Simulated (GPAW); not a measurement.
# Cost against accuracy in the optics of CsPbI2Br, part 2 of 2

Settings are changed, step by step, from a base run on CsPbI2Br.

GPAW 26.7.0; DFT, PBE, plane-wave PAW (GPAW data sets), scalar-relativistic, RPA, optical limit.

So far, electronic dielectric constant ε∞, mean over x, y and z (by symmetry where fewer were run): step 4 (dielectric function, RPA) 6.33.

## (7) Tetrahedron sum (continued)

The Im ε has structure finer than the step of the table below, so its rows give means over 0.5 eV, whole bins alone (the curve runs from 0 to 15.0 eV). Peaks (eV: height): base run 2.43: 12.7, 2.82: 13.6, 6.49: 3.35; tetrahedron sum 3.14: 9.28.

The runs together. Im ε against photon energy; means over each step:

```tsv
photon energy (eV)	base run	tetrahedron sum
0.5	0.111	0.0567
1.0	0.470	0.151
1.5	2.48	0.581
2.0	6.17	2.71
2.5	10.3	7.08
3.0	10.5	9.07
3.5	3.44	8.65
4.0	1.44	5.83
4.5	1.76	3.53
5.0	2.13	2.48
5.5	1.56	1.82
6.0	2.08	2.07
6.5	2.95	2.63
7.0	2.08	2.26
7.5	1.58	1.64
8.0	1.50	1.37
8.5	1.71	1.80
9.0	2.08	2.09
9.5	1.50	1.59
10.0	1.33	1.29
10.5	1.08	1.15
11.0	0.906	0.953
11.5	0.856	0.812
12.0	0.924	0.915
12.5	1.02	0.996
13.0	0.992	0.977
13.5	1.02	0.946
14.0	1.04	1.02
14.5	0.893	1.03
```

ε∞ along x goes from 7.14 to 6.44, at about the same cost with the bands' step included (this step alone took 59 s, against 69 s). The two runs hold different numbers of directions, so their times don't compare closely.

## (8) ALDA kernel

The adiabatic LDA kernel adds short-range exchange and correlation to the response; in crystals it binds no excitons.

This step: DFT, PBE, plane-wave PAW (GPAW data sets), scalar-relativistic, linear-response TDDFT with the ALDA kernel, optical limit (GPAW 26.7.0).

Input file df.py:

```python
from gpaw.response.df import DielectricFunction

df = DielectricFunction('full.gpw', frequencies={'type': 'nonlinear', 'domega0': 0.03, 'omega2': 8},
                        ecut=30,
                        eta=0.1,
                        nbands=98,
                        txt='df.txt')
for direction in ['x']:
    df.get_dielectric_function(xc='ALDA', direction=direction, filename=f'df_{direction}.csv')
```

Command:

```console
OMP_NUM_THREADS=1 python df.py
```

Log:

```text
Using integrator: PointIntegrator
NonLinearFrequencyDescriptor(from 0.000 to 46.201 eV, 455 points)
Nonperiodic BCs:  [False False False]
Using integrator: PointIntegrator
NonLinearFrequencyDescriptor(from 0.000 to 46.201 eV, 455 points)
Nonperiodic BCs:  [False False False]

Calculating chi0 body with:
    Ground state adapter containing:
    Number of spins: 1
    Number of kpoints: 96
    Number of irreducible kpoints: 24
    Number of completely occupied states: 22
    Number of partially occupied states: 22

    Linear response parametrization:
    q_c: [0.0, 0.0, 0.0]
[...]
Calculating chi0 optical extensions with:
    Ground state adapter containing:
    Number of spins: 1
    Number of kpoints: 96
    Number of irreducible kpoints: 24
    Number of completely occupied states: 22
    Number of partially occupied states: 22

    Linear response parametrization:
    Number of frequency points: 455
    Planewave cutoff: 30.0
    Number of bands: 98
    Number of planewaves: 85
    Broadening (eta): 0.1
Integrating chi0 head and wings.

Symmetries of q_c:
    Direct symmetries (Uq -> q): 16
    Indirect symmetries (TUq -> q): 0
In total 16 allowed symmetries.

24 groups of equivalent kpoints. 75.0% reduction.

Integral kind: spectral function wings
```

Elapsed: 77 s, on 1 thread of AMD EPYC 7R43, shared host; peak memory 1.2 GiB.

Numbers from this step:

* electronic dielectric constant ε∞ along x: 7.374

The Im ε has structure finer than the step of the table below, so its rows give means over 0.5 eV, whole bins alone (the curve runs from 0 to 15.0 eV). Peaks (eV: height): base run 2.43: 12.7, 2.82: 13.6, 6.49: 3.35; ALDA kernel 2.43: 12.8, 2.82: 13.7, 6.44: 3.98.

The runs together. Im ε against photon energy; means over each step:

```tsv
photon energy (eV)	base run	ALDA kernel
0.5	0.111	0.114
1.0	0.470	0.484
1.5	2.48	2.55
2.0	6.17	6.33
2.5	10.3	10.5
3.0	10.5	10.6
3.5	3.44	3.46
4.0	1.44	1.47
4.5	1.76	1.94
5.0	2.13	2.32
5.5	1.56	1.80
6.0	2.08	2.46
6.5	2.95	3.44
7.0	2.08	2.26
7.5	1.58	1.63
8.0	1.50	1.60
8.5	1.71	1.92
9.0	2.08	2.29
9.5	1.50	1.56
10.0	1.33	1.43
10.5	1.08	1.14
11.0	0.906	1.02
11.5	0.856	0.963
12.0	0.924	1.07
12.5	1.02	1.20
13.0	0.992	1.23
13.5	1.02	1.29
14.0	1.04	1.24
14.5	0.893	1.07
```

ε∞ along x goes from 7.14 to 7.37, at about the same cost with the bands' step included (this step alone took 77 s, against 69 s). The two runs hold different numbers of directions, so their times don't compare closely.

## (9) Coarser mesh, 4×4×4

A change of the response mesh tests the sum over the zone.

This step: DFT, PBE, plane-wave PAW (GPAW data sets), scalar-relativistic, bands at fixed density (GPAW 26.7.0).

Input file nscf.py:

```python
from ase.dft.bandgap import bandgap
from gpaw import GPAW, FermiDirac

calc = GPAW('gs.gpw').fixed_density(kpts={'size': (4, 4, 4), 'gamma': True}, nbands=104, convergence={'bands': 98},
                                    occupations=FermiDirac(0.001), txt='nscf.txt')
print('gap (eV)', bandgap(calc, output=None)[0])
print('direct gap (eV)', bandgap(calc, direct=True, output=None)[0])
print('top band over the Fermi level (eV)', min(calc.get_eigenvalues(kpt=k)[97] for k in range(len(calc.get_ibz_k_points()))) - calc.get_fermi_level())
calc.write('full.gpw', mode='all')
```

Command:

```console
OMP_NUM_THREADS=1 python nscf.py
```

Log:

```text
Diagonalizing LCAO Hamiltonian
Converting LCAO to pw mode
convergence criteria:
- Maximum integral of absolute [eigenst]ate change: 4e-08 eV^2 / valence electron
maximum number of iterations: 150

SCF iterations
|iter     |      energy | eigst |  dens |
|iter:   1||             | +3.67 |       |
|iter:   2||             | +2.45 |       |
|iter:   3||             | +1.58 |       |
[...]
|iter:  20||             | -3.60 |       |
|iter:  21||             | -3.78 |       |
```

Run time: 5.7 min. Hardware: 1 thread; peak memory 0.41 GiB.

The run was cut off at its time limit.

## (10) The ladder

Times include the step that made the bands; memory is that of the last step alone.

Times are for 1 thread of AMD EPYC 7R43, shared host. The runs compared:

```tsv
no.	run	electronic dielectric constant ε∞ along x	time	memory (GiB)
1	dielectric function, RPA	7.144	13 min	0.47
2	scissors of 2 eV	4.780	13 min	0.47
3	bootstrap kernel with scissors of 2 eV	5.527	13 min	0.47
4	tetrahedron sum	6.438	13 min	0.49
5	ALDA kernel	7.374	14 min	1.2
```

## (11) What came out

| Property | Result |
| --- | --- |
| electronic dielectric constant ε∞, mean over x, y and z (by symmetry where fewer were run) (RPA) | 6.33 |

ε∞ moves most in “scissors of 2 eV, E ∥ x” (-33 %), “bootstrap kernel with scissors of 2 eV, E ∥ x” (-23 %) and “tetrahedron sum, E ∥ x” (-10 %). On the mesh the gap is 1.41 eV and the least direct gap 1.41 eV. Across the runs of step 10 the electronic dielectric constant ε∞ along x runs from 4.78 (scissors of 2 eV) to 7.37 (ALDA kernel). In the base spectrum excitons and phonon-assisted transitions are missing; PBE gaps are as a rule too small, which pulls the onset down and ε∞ up, while the missing spin-orbit coupling works the other way with such heavy atoms. Long-range and bootstrap kernels model the attraction of electron and hole only roughly. Spin-orbit coupling is left out although heavy atoms are present. In the base run the sum runs over mesh points 0.25 Å⁻¹ apart with no interpolation, so peaks are partly noise of the mesh and static values carry its error. Besides steps told in other documents, this task had 1 step that ran out of time; those not told in a step above aren't shown.

[Machine, clock and banner lines and Python warnings are left out of the logs.]

[Logs are printed without paths, hosts, clocks, repeated set-up lines and the standing remarks that a program may print on its own settings, such as how far it seeks lower states.]

[Hosts, paths, dates, database ids (printed as entryN), source tags and the programs' standing remarks are cut or masked in the printed files.]
